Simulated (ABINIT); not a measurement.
# Quasiparticle gap of PtSeS (P3m1) in ABINIT, part 2 of 3

Aim: the G0W0 gap of PtSeS (P3m1) on PBEsol with spin-orbit coupling, step by step.

ABINIT 10.8.3; PBEsol and many-body steps on it, plane waves. Known limits of the many-body steps: not at the basis limit; screening head approximate; d states lean on the start; coarse k mesh.

So far. Step 2 (Ground state): The gap is indirect, with the least direct gap 0.76 eV higher.

### 3. Bands along the symmetry lines

Level of this step: DFT, PBEsol with spin-orbit coupling, plane waves, norm-conserving pseudopotentials (ABINIT).

Levels along a band path, at the cheap level, show where the edges lie and whether the meshes to come will hold them.

Contents of run.abi:

```
acell 3*1.0 Angstrom
rprim 
  3.682483399834 -0.000000000008 0.000000000000
  -1.841241699910 3.189124173275 0.000000000000
  0.000000000000 0.000000000000 5.426380000000
ntypat 3
znucl 78 34 16
natom 3
typat 1 2 3
xred 
  0.333333333333 0.666666666667 0.008069000000
  -0.000000000000 0.000000000000 0.761670000000
  0.666666666667 0.333333333333 0.230261000000
pp_dirpath "pseudos"
pseudos "Pt.upf, Se.upf, S.upf"
ecut 48
nspinor 2
iscf -2
irdden 1
kptopt 0
nkpt 39
kpt 
  0.00000000 0.00000000 0.00000000
  0.12500000 0.00000000 0.00000000
  0.25000000 0.00000000 0.00000000
  0.37500000 0.00000000 0.00000000
  0.50000000 0.00000000 0.00000000
  0.45833333 0.08333333 0.00000000
  0.41666666 0.16666666 0.00000000
  0.37500000 0.25000000 0.00000000
  0.33333333 0.33333333 0.00000000
  0.25000000 0.25000000 0.00000000
  0.16666666 0.16666666 0.00000000
  0.08333333 0.08333333 0.00000000
  0.00000000 0.00000000 0.00000000
  0.00000000 0.00000000 0.12500000
  0.00000000 0.00000000 0.25000000
  0.00000000 0.00000000 0.37500000
  0.00000000 0.00000000 0.50000000
  0.12500000 0.00000000 0.50000000
  0.25000000 0.00000000 0.50000000
  0.37500000 0.00000000 0.50000000
  0.50000000 0.00000000 0.50000000
  0.45833333 0.08333333 0.50000000
  0.41666666 0.16666666 0.50000000
  0.37500000 0.25000000 0.50000000
  0.33333333 0.33333333 0.50000000
  0.25000000 0.25000000 0.50000000
  0.16666666 0.16666666 0.50000000
  0.08333333 0.08333333 0.50000000
  0.00000000 0.00000000 0.50000000
  0.50000000 0.00000000 0.50000000
  0.50000000 0.00000000 0.37500000
  0.50000000 0.00000000 0.25000000
  0.50000000 0.00000000 0.12500000
  0.50000000 0.00000000 0.00000000
  0.33333333 0.33333333 0.50000000
  0.33333333 0.33333333 0.37500000
  0.33333333 0.33333333 0.25000000
  0.33333333 0.33333333 0.12500000
  0.33333333 0.33333333 0.00000000
istwfk *1
nband 64
nbdbuf 6
tolwfr 1e-08
nstep 40
prtwf 0
prtvol 0
indata_prefix "in"
outdata_prefix "out"
tmpdata_prefix "tmp"
```

On the command line:

```
> OMP_NUM_THREADS=1 mpirun -n 8 abinit run.abi > log
```

Numbers of over 12 decimals in the logs are rounded to 6 here.

What it wrote:

```text
.Version 10.8.3 of ABINIT. v10.8.2 released Aug 2026.

 Symmetries : space group P3 m 1 (#156); Bravais hP (primitive hexag.)
[... echo of the input left out ...]
== DATASET  1 ==================================================================
-   mpi_nproc: 8, omp_nthreads: 1 (-1 if OMP is not activated)

--- !DatasetInfo
iteration_state: {dtset: 1, }
dimensions: {natom: 3, nkpt: 39, mband: 64, nsppol: 1, nspinor: 2, nspden: 1, mpw: 6860, }
cutoff_energies: {ecut:  48.0, pawecutdg:  -1.0, }
electrons: {nelect:   4.80000000E+01, charge:   0.00000000E+00, occopt:   1.00000000E+00, tsmear:   1.00000000E-02, }

 Real(R)+Recip(G) space primitive vectors, cartesian coordinates (Bohr,Bohr^-1):
 R(1)=  6.9588851  0.0000000  0.0000000  G(1)=  0.1437012  0.0829659  0.0000000
 R(2)= -3.4794425  6.0265713  0.0000000  G(2)=  0.0000000  0.1659318  0.0000000
 R(3)=  0.0000000  0.0000000 10.2543721  G(3)=  0.0000000  0.0000000  0.0975194
 Unit cell volume ucvol=  4.3005008E+02 bohr^3
 Angles (23,13,12)=  9.00000000E+01  9.00000000E+01  1.20000000E+02 degrees

 getcut: wavevector=  0.0000  0.0000  0.0000  ngfft=  45  45  64
         ecut(hartree)=     48.000   => boxcut(ratio)=   2.00118

--- Pseudopotential description ------------------------------------------------
- Pt Generated using ONCVPSP code by D. R. Hamann
- 78.00000  18.00000  180509                  znucl, zion, pspdat
12 -116133 3 -1 1358                          pspcod,pspxc,lmax,lloc,mmax
     nproj     2     4     4     4
     spin-orbit psp
        nprojso     4     4     4
  pspatm : epsatm=   26.53501646
         --- l  ekb(1:nproj) -->
             0    1.729955   18.038422
             1    8.292237    1.394318    0.031363    0.000034
             2    2.367289    0.347480    0.006677    0.000051
             3    3.528541    0.380277    0.003389    0.000341
  spin-orbit 1   -1.973037    1.289610    0.048667   -0.000403
  spin-orbit 2    0.140265   -0.093679    0.026381   -0.000361
  spin-orbit 3    0.109762   -0.040165   -0.008358    0.004674
 pspatm: atomic psp has been read  and splines computed

- Se Generated using ONCVPSP code by D. R. Hamann
- 34.00000  24.00000  180509                  znucl, zion, pspdat
12 -116133 2 -1 1214                          pspcod,pspxc,lmax,lloc,mmax
     nproj     2     2     2     0
     spin-orbit psp
        nprojso     4     3     0
  pspatm : epsatm=   25.28813453
         --- l  ekb(1:nproj) -->
             0   -2.742188    3.621090
             1   -7.101808   -2.410637
[...]
spin-orbit 1    0.230117    0.110192   -0.000737   -0.000089
  spin-orbit 2    0.019988    0.015227   -0.000068
 pspatm: atomic psp has been read  and splines computed

- S Generated using ONCVPSP code by D. R. Hamann
- 16.00000   6.00000  180509                  znucl, zion, pspdat
12 -116133 2 -1 1146                          pspcod,pspxc,lmax,lloc,mmax
[...]
6.2675E-01  6.2687E-01  6.4854E-01  6.4969E-01
 Non-SCF case, kpt    3 (  0.25000  0.00000  0.00000), residuals and eigenvalues=
[...]
Non-SCF case, kpt   38 (  0.33333  0.33333  0.12500), residuals and eigenvalues=
[...]
Non-SCF case, kpt   39 (  0.33333  0.33333  0.00000), residuals and eigenvalues=
[...]
2.7127E-01  2.7494E-01  2.8173E-01  2.8746E-01  4.2851E-01  4.2954E-01
  5.4351E-01  5.4434E-01  5.7928E-01  5.8383E-01  5.9116E-01  5.9927E-01
[...]
--- !ResultsGS
iteration_state: {dtset: 1, }
comment   : Summary of ground state results
lattice_vectors:
- [  6.9588851,  -0.0000000,   0.0000000, ]
- [ -3.4794425,   6.0265713,   0.0000000, ]
- [  0.0000000,   0.0000000,  10.2543721, ]
lattice_lengths: [   6.95889,    6.95889,   10.25437, ]
lattice_angles: [ 90.000,  90.000, 120.000, ] # degrees, (23, 13, 12)
lattice_volume:   4.3005008E+02
convergence: {deltae:  0.000E+00, res2:  0.000E+00, residm:  1.000E-08, diffor:  0.000E+00, }
etotal    :  -4.79884501E+02
entropy   :   0.00000000E+00
fermie    :   2.56891548E-01
cartesian_stress_tensor: null
pressure_GPa: null
xred      :
- [  3.3333E-01,   6.6667E-01,   8.0690E-03, Pt]
- [ -3.3336E-13,   3.3325E-13,   7.6167E-01, Se]
- [  6.6667E-01,   3.3333E-01,   2.3026E-01,  S]
cartesian_forces: null
force_length_stats: {min: null, max: null, mean: null, }

 Integrated electronic density in atomic spheres:
 ------------------------------------------------
 Atom  Sphere_radius  Integrated_density
[...]
================================================================================

 ----iterations are completed or convergence reached----

 Mean square residual over all n,k,spin=   48.885E-10; max=  99.997E-10
 reduced coordinates (array xred) for    3 atoms
[...]
-0.000000000000      0.000000000000      0.761670000000
       0.666666666666      0.333333333334      0.230261000000

 cartesian coordinates (angstrom) at end:
[...]
2     -1.84e-12     1.06e-12     4.133111
    3      1.841242     1.063041     1.249484
 length scales=  1.889726125908  1.889726125908  1.889726125908 bohr
              =  1.000000000000  1.000000000000  1.000000000000 angstroms
 prteigrs : about to open file out_EIG
 Eigenvalues (hartree) for nkpt=  39  k points:
 kpt#   1, nband= 64, wtk=  1.00000, kpt=  0.0000  0.0000  0.0000 (reduced coord)
[...]
kpt#   2, nband= 64, wtk=  1.00000, kpt=  0.1250  0.0000  0.0000 (reduced coord)
[...]
kpt#   3, nband= 64, wtk=  1.00000, kpt=  0.2500  0.0000  0.0000 (reduced coord)
[...]
kpt#  38, nband= 64, wtk=  1.00000, kpt=  0.3333  0.3333  0.1250 (reduced coord)
[...]
kpt#  39, nband= 64, wtk=  1.00000, kpt=  0.3333  0.3333  0.0000 (reduced coord)
[...]
0.27127    0.27494    0.28173    0.28746    0.42851    0.42954    0.54351    0.54434
   0.57928    0.58383    0.59116    0.59927    0.61684    0.62460    0.64115    0.64287

== END DATASET(S) ==============================================================
================================================================================

 -outvars: echo values of variables after computation  --------
            nband          64
             nkpt          39
          spgroup         156
 [... the other variables as echoed above ...]

 Calculation completed.
```

Run time: 4.7 min. Hardware: 8 MPI ranks of Arm Neoverse N1, shared host; peak memory 1.2 GiB.

Numbers from this step:

```
gap                        : 0.3913 eV
k of the valence top       : 0, 0, 0
k of the conduction bottom : 0.3333, 0.3333, 0
least direct gap           : 1.254 eV
```

The gap is 0.391 eV, as in the run before at this level.

Electronic bands along the path, in eV, zero at the top of the highest filled band:

| point | band 45 | band 46 | band 47 | band 48 | band 49 | band 50 | band 51 | band 52 |
| --- | --- | --- | --- | --- | --- | --- | --- | --- |
| Γ | -0.72 | -0.72 | 0.00 | 0.00 | 1.92 | 1.92 | 2.07 | 2.07 |
| halfway | -1.29 | -1.20 | -0.87 | -0.76 | 1.27 | 1.31 | 1.93 | 1.95 |
| M | -2.67 | -2.67 | -2.23 | -2.23 | 1.28 | 1.28 | 2.28 | 2.28 |
| halfway | -2.26 | -2.22 | -1.41 | -1.31 | 0.94 | 1.01 | 1.25 | 1.36 |
| K | -1.65 | -1.48 | -1.47 | -1.19 | 0.39 | 0.49 | 0.68 | 0.83 |
| halfway | -1.69 | -1.59 | -0.37 | -0.29 | 0.96 | 1.00 | 1.65 | 1.68 |
| Γ | -0.72 | -0.72 | 0.00 | 0.00 | 1.92 | 1.92 | 2.07 | 2.07 |
| halfway | -0.83 | -0.83 | -0.75 | -0.75 | 2.11 | 2.12 | 2.26 | 2.26 |
| A | -1.22 | -1.22 | -0.92 | -0.92 | 2.31 | 2.31 | 2.46 | 2.46 |
| halfway | -1.25 | -1.15 | -0.79 | -0.76 | 0.73 | 0.79 | 1.63 | 1.64 |
| L | -2.36 | -2.36 | -1.41 | -1.41 | 1.60 | 1.60 | 1.86 | 1.86 |
| halfway | -1.92 | -1.81 | -1.75 | -1.55 | 1.38 | 1.50 | 1.98 | 2.08 |
| H | -2.01 | -1.86 | -1.81 | -1.61 | 1.52 | 1.59 | 2.03 | 2.07 |
| halfway | -1.35 | -1.21 | -1.01 | -0.87 | 0.72 | 0.75 | 1.38 | 1.47 |
| A | -1.22 | -1.22 | -0.92 | -0.92 | 2.31 | 2.31 | 2.46 | 2.46 |
| jump to L | -2.36 | -2.36 | -1.41 | -1.41 | 1.60 | 1.60 | 1.86 | 1.86 |
| halfway | -2.46 | -2.39 | -1.95 | -1.89 | 1.67 | 1.68 | 1.95 | 1.96 |
| M | -2.67 | -2.67 | -2.23 | -2.23 | 1.28 | 1.28 | 2.28 | 2.28 |
| jump to H | -2.01 | -1.86 | -1.81 | -1.61 | 1.52 | 1.59 | 2.03 | 2.07 |
| halfway | -1.85 | -1.69 | -1.68 | -1.44 | 0.99 | 1.00 | 1.32 | 1.43 |
| K | -1.65 | -1.48 | -1.47 | -1.19 | 0.39 | 0.49 | 0.68 | 0.83 |

### 4. Empty states on the mesh, 3×3×2 mesh, 120 bands

The sums over transitions need many empty states on a uniform mesh; this step solves for them.

Contents of run.abi:

```
acell 3*1.0 Angstrom
rprim 
  3.682483399834 -0.000000000008 0.000000000000
  -1.841241699910 3.189124173275 0.000000000000
  0.000000000000 0.000000000000 5.426380000000
ntypat 3
znucl 78 34 16
natom 3
typat 1 2 3
xred 
  0.333333333333 0.666666666667 0.008069000000
  -0.000000000000 0.000000000000 0.761670000000
  0.666666666667 0.333333333333 0.230261000000
pp_dirpath "pseudos"
pseudos "Pt.upf, Se.upf, S.upf"
ecut 48
nspinor 2
ngkpt 3 3 2
nshiftk 1
shiftk 0 0 0
kptopt 1
chksymbreak 0
iscf -2
irdden 1
istwfk *1
nband 120
nbdbuf 10
tolwfr 1e-09
nstep 60
prtvol 0
indata_prefix "in"
outdata_prefix "out"
tmpdata_prefix "tmp"
```

On the command line:

```
> OMP_NUM_THREADS=1 mpirun -n 6 abinit run.abi > log
```

What it wrote:

```text
.Version 10.8.3 of ABINIT. v10.8.2 released Aug 2026.

 Symmetries : space group P3 m 1 (#156); Bravais hP (primitive hexag.)
[... echo of the input left out ...]
== DATASET  1 ==================================================================
-   mpi_nproc: 6, omp_nthreads: 1 (-1 if OMP is not activated)

--- !DatasetInfo
iteration_state: {dtset: 1, }
dimensions: {natom: 3, nkpt: 6, mband: 120, nsppol: 1, nspinor: 2, nspden: 1, mpw: 6848, }
cutoff_energies: {ecut:  48.0, pawecutdg:  -1.0, }
electrons: {nelect:   4.80000000E+01, charge:   0.00000000E+00, occopt:   1.00000000E+00, tsmear:   1.00000000E-02, }

 Real(R)+Recip(G) space primitive vectors, cartesian coordinates (Bohr,Bohr^-1):
 R(1)=  6.9588851  0.0000000  0.0000000  G(1)=  0.1437012  0.0829659  0.0000000
 R(2)= -3.4794425  6.0265713  0.0000000  G(2)=  0.0000000  0.1659318  0.0000000
 R(3)=  0.0000000  0.0000000 10.2543721  G(3)=  0.0000000  0.0000000  0.0975194
 Unit cell volume ucvol=  4.3005008E+02 bohr^3
 Angles (23,13,12)=  9.00000000E+01  9.00000000E+01  1.20000000E+02 degrees

 getcut: wavevector=  0.0000  0.0000  0.0000  ngfft=  45  45  64
         ecut(hartree)=     48.000   => boxcut(ratio)=   2.00118

--- Pseudopotential description ------------------------------------------------
- Pt Generated using ONCVPSP code by D. R. Hamann
- 78.00000  18.00000  180509                  znucl, zion, pspdat
12 -116133 3 -1 1358                          pspcod,pspxc,lmax,lloc,mmax
     nproj     2     4     4     4
     spin-orbit psp
        nprojso     4     4     4
  pspatm : epsatm=   26.53501646
         --- l  ekb(1:nproj) -->
             0    1.729955   18.038422
             1    8.292237    1.394318    0.031363    0.000034
             2    2.367289    0.347480    0.006677    0.000051
             3    3.528541    0.380277    0.003389    0.000341
  spin-orbit 1   -1.973037    1.289610    0.048667   -0.000403
  spin-orbit 2    0.140265   -0.093679    0.026381   -0.000361
  spin-orbit 3    0.109762   -0.040165   -0.008358    0.004674
 pspatm: atomic psp has been read  and splines computed

- Se Generated using ONCVPSP code by D. R. Hamann
- 34.00000  24.00000  180509                  znucl, zion, pspdat
12 -116133 2 -1 1214                          pspcod,pspxc,lmax,lloc,mmax
     nproj     2     2     2     0
     spin-orbit psp
        nprojso     4     3     0
  pspatm : epsatm=   25.28813453
         --- l  ekb(1:nproj) -->
             0   -2.742188    3.621090
             1   -7.101808   -2.410637
[...]
spin-orbit 1    0.230117    0.110192   -0.000737   -0.000089
  spin-orbit 2    0.019988    0.015227   -0.000068
 pspatm: atomic psp has been read  and splines computed

- S Generated using ONCVPSP code by D. R. Hamann
- 16.00000   6.00000  180509                  znucl, zion, pspdat
12 -116133 2 -1 1146                          pspcod,pspxc,lmax,lloc,mmax
[...]
================================================================================
 prteigrs : about to open file out_EIG
 Non-SCF case, kpt    1 (  0.00000  0.00000  0.00000), residuals and eigenvalues=
  3.15E-10  8.82E-10  2.07E-10  5.19E-10  2.61E-10  4.91E-10  4.95E-10  6.64E-10
  6.47E-10  9.94E-10  3.92E-10  8.17E-10  2.68E-10  8.59E-10  4.12E-10  8.57E-10
  3.42E-10  7.13E-10  3.31E-10  7.30E-10  2.95E-10  4.63E-10  4.71E-10  7.67E-10
[...]
-7.3893E+00 -7.3893E+00 -5.3188E+00 -5.3188E+00 -5.1034E+00 -5.1034E+00
 -5.1024E+00 -5.1024E+00 -3.3858E+00 -3.3858E+00 -2.1100E+00 -2.1100E+00
 -1.5587E+00 -1.5587E+00 -1.5566E+00 -1.5566E+00 -1.5331E+00 -1.5331E+00
[...]
1.3539E+00  1.3539E+00  1.3828E+00  1.3828E+00  1.3992E+00  1.3992E+00
  1.4128E+00  1.4128E+00  1.4918E+00  1.4926E+00  1.4950E+00  1.5036E+00
 prteigrs : prtvol=0 or 1, do not print more k-points.

--- !ResultsGS
iteration_state: {dtset: 1, }
comment   : Summary of ground state results
lattice_vectors:
- [  6.9588851,  -0.0000000,   0.0000000, ]
- [ -3.4794425,   6.0265713,   0.0000000, ]
- [  0.0000000,   0.0000000,  10.2543721, ]
lattice_lengths: [   6.95889,    6.95889,   10.25437, ]
lattice_angles: [ 90.000,  90.000, 120.000, ] # degrees, (23, 13, 12)
lattice_volume:   4.3005008E+02
convergence: {deltae:  0.000E+00, res2:  0.000E+00, residm:  9.974E-10, diffor:  0.000E+00, }
etotal    :  -4.79884501E+02
entropy   :   0.00000000E+00
fermie    :   2.56891548E-01
cartesian_stress_tensor: null
pressure_GPa: null
xred      :
- [  3.3333E-01,   6.6667E-01,   8.0690E-03, Pt]
- [ -3.3336E-13,   3.3325E-13,   7.6167E-01, Se]
- [  6.6667E-01,   3.3333E-01,   2.3026E-01,  S]
cartesian_forces: null
force_length_stats: {min: null, max: null, mean: null, }

 Integrated electronic density in atomic spheres:
 ------------------------------------------------
 Atom  Sphere_radius  Integrated_density
[...]
================================================================================

 ----iterations are completed or convergence reached----

 Mean square residual over all n,k,spin=   54.609E-11; max=  99.735E-11
 reduced coordinates (array xred) for    3 atoms
[...]
-0.000000000000      0.000000000000      0.761670000000
       0.666666666666      0.333333333334      0.230261000000

 cartesian coordinates (angstrom) at end:
    1      2.83e-12     2.126083     0.043785
    2     -1.84e-12     1.06e-12     4.133111
    3      1.841242     1.063041     1.249484
 length scales=  1.889726125908  1.889726125908  1.889726125908 bohr
              =  1.000000000000  1.000000000000  1.000000000000 angstroms
 prteigrs : about to open file out_EIG
 Eigenvalues (hartree) for nkpt=   6  k points:
 kpt#   1, nband=120, wtk=  0.05556, kpt=  0.0000  0.0000  0.0000 (reduced coord)
[...]
1.32622    1.32622    1.35339    1.35339    1.35388    1.35388    1.38276    1.38276
   1.39916    1.39916    1.41281    1.41281    1.49184    1.49264    1.49504    1.50358
 prteigrs : prtvol=0 or 1, do not print more k-points.

== END DATASET(S) ==============================================================
================================================================================

 -outvars: echo values of variables after computation  --------
            nband         120
             nkpt           6
          spgroup         156
 [... the other variables as echoed above ...]

 Calculation completed.
```

Wall time 2.9 min (6 MPI ranks); peak memory 0.73 GiB.

This step gave:

| Quantity | Value |
| --- | --- |
| gap | 0.3913 eV |
| k of the valence top | 0, 0, 0 |
| k of the conduction bottom | 0.3333, 0.3333, 0 |
| least direct gap | 1.586 eV |
| k points computed | 6 |
| lowest point of the top converged band, above the valence top | 28.51 eV |

On this mesh the gap is 0.391 eV.

### 5. Screening, 3×3×2 mesh, 110 bands, screening to 98 eV

The RPA dielectric matrix is built and inverted for each q.

This step: RPA screening on PBEsol with spin-orbit coupling, plane waves, norm-conserving pseudopotentials.

run.abi, as its differences from that of step 4:

```diff
@@ -22,10 +22,11 @@
 chksymbreak 0
-iscf -2
-irdden 1
 istwfk *1
-nband 120
-nbdbuf 10
-tolwfr 1e-09
-nstep 60
-prtvol 0
+occopt 1
+irdwfk 1
+optdriver 3
+nband 110
+ecuteps 3.6
+inclvkb 0
+awtr 1
+symchi 1
 indata_prefix "in"
```

On the command line:

```
> OMP_NUM_THREADS=1 mpirun -n 8 abinit run.abi > log
```

What it wrote:

```text
.Version 10.8.3 of ABINIT. v10.8.2 released Aug 2026.

 Symmetries : space group P3 m 1 (#156); Bravais hP (primitive hexag.)
[... echo of the input left out ...]
== DATASET  1 ==================================================================
-   mpi_nproc: 8, omp_nthreads: 1 (-1 if OMP is not activated)

--- !DatasetInfo
iteration_state: {dtset: 1, }
dimensions: {natom: 3, nkpt: 6, mband: 110, nsppol: 1, nspinor: 2, nspden: 1, mpw: 6848, }
cutoff_energies: {ecut:  48.0, pawecutdg:  -1.0, }
electrons: {nelect:   4.80000000E+01, charge:   0.00000000E+00, occopt:   1.00000000E+00, tsmear:   1.00000000E-02, }

 SCREENING: Calculation of the susceptibility and dielectric matrices

 Based on a program developped by R.W. Godby, V. Olevano, G. Onida, and L. Reining.
 Incorporated in ABINIT by V. Olevano, G.-M. Rignanese, and M. Torrent.
.Using double precision arithmetic ; gwpc =  8

[... cell and pseudopotentials left out ...]
--------------------------------------------------------------------------------

 ==== K-mesh for the wavefunctions ====
 Number of points in the irreducible wedge :     6
[... list of points left out ...]
 Together with  6 symmetry operations and time-reversal symmetry
 yields    18 points in the full Brillouin Zone.

 ==== Q-mesh for the screening function ====
 Number of points in the irreducible wedge :     6
[... list of points left out ...]
 Together with  6 symmetry operations and time-reversal symmetry
 yields    18 points in the full Brillouin Zone.

 setmesh: FFT mesh size selected  =    24x   24x   45
          total number of points  =        25920

 vcoul_init : cutoff-mode = AUXILIARY_FUNCTION
 q-points for optical limit:   1
     1)      0.000010    0.000020    0.000030

- screening: taking advantage of time-reversal symmetry
- Maximum band index for partially occupied states nbvw = 48
- Remaining bands to be divided among processors   nbcw = 62
- Number of bands treated by each node ~7

 Number of electrons calculated from density =   48.0000; Expected =   48.0000
 average of density, n =  0.111615
 r_s =    1.2884
 omega_plasma =   32.2268 [eV]

 calculating chi0 at frequencies [eV] :
  1    0.000000E+00    0.000000E+00
  2    0.000000E+00    3.222676E+01

--------------------------------------------------------------------------------
  q-point number  1        q = ( 0.000000, 0.000000, 0.000000) [r.l.u.]
--------------------------------------------------------------------------------
[... chi0 elements left out ...]
 For q-point:  0.000010 0.000020 0.000030
  dielectric constant =  13.4376
  dielectric constant without local fields =  16.3493

  Average fulfillment of the sum rule on Im[epsilon] for q-point    1 :     28.86  [%]
[... wings left out ...]
  q-point number  2        q = ( 0.333333, 0.000000, 0.000000) [r.l.u.]
--------------------------------------------------------------------------------
[... chi0 elements left out ...]
  Average fulfillment of the sum rule on Im[epsilon] for q-point    2 :     36.45  [%]

 [... 4 further q-points ...]
```

The job ended after 65 s (8 MPI ranks; peak memory 3.2 GiB; 8.7 min of CPU time).

This step gave:

* ε∞ with local fields, on this mesh, along the program's q direction: 13.44
* the same without local fields: 16.35
* plasma frequency: 32.23 eV
* plane waves in the screening matrix: 135

Local fields lower ε∞ by 18 %. On a Γ-centred mesh this coarse the value itself is usually too large, while a short band sum pulls it down.

(Part 2 of 3 ends here.)

[Paths, hosts, dates, memory and timing lines, banners, echoed tables and standing remarks are left out of the program output.]

[Logs are printed without paths, hosts, clocks, repeated set-up lines and the standing remarks that a program may print on its own settings, such as how far it seeks lower states.]

[Runs of the session that timed out or met a known fault of the program may be left out.]

[Hosts, paths, dates, database ids (printed as entryN), source tags and the programs' standing remarks are cut or masked in the printed files.]

[G0W0 gaps are taken among the corrected bands and points alone; a level outside them can change the order at an edge.]

[Where the unnamed code stands beside ABINIT at settings called matched, ABINIT's density can come from a denser mesh and the files from another edition; pairs whose starting gaps differed by over 0.03 eV were left out, so agreement reads better than it is.]
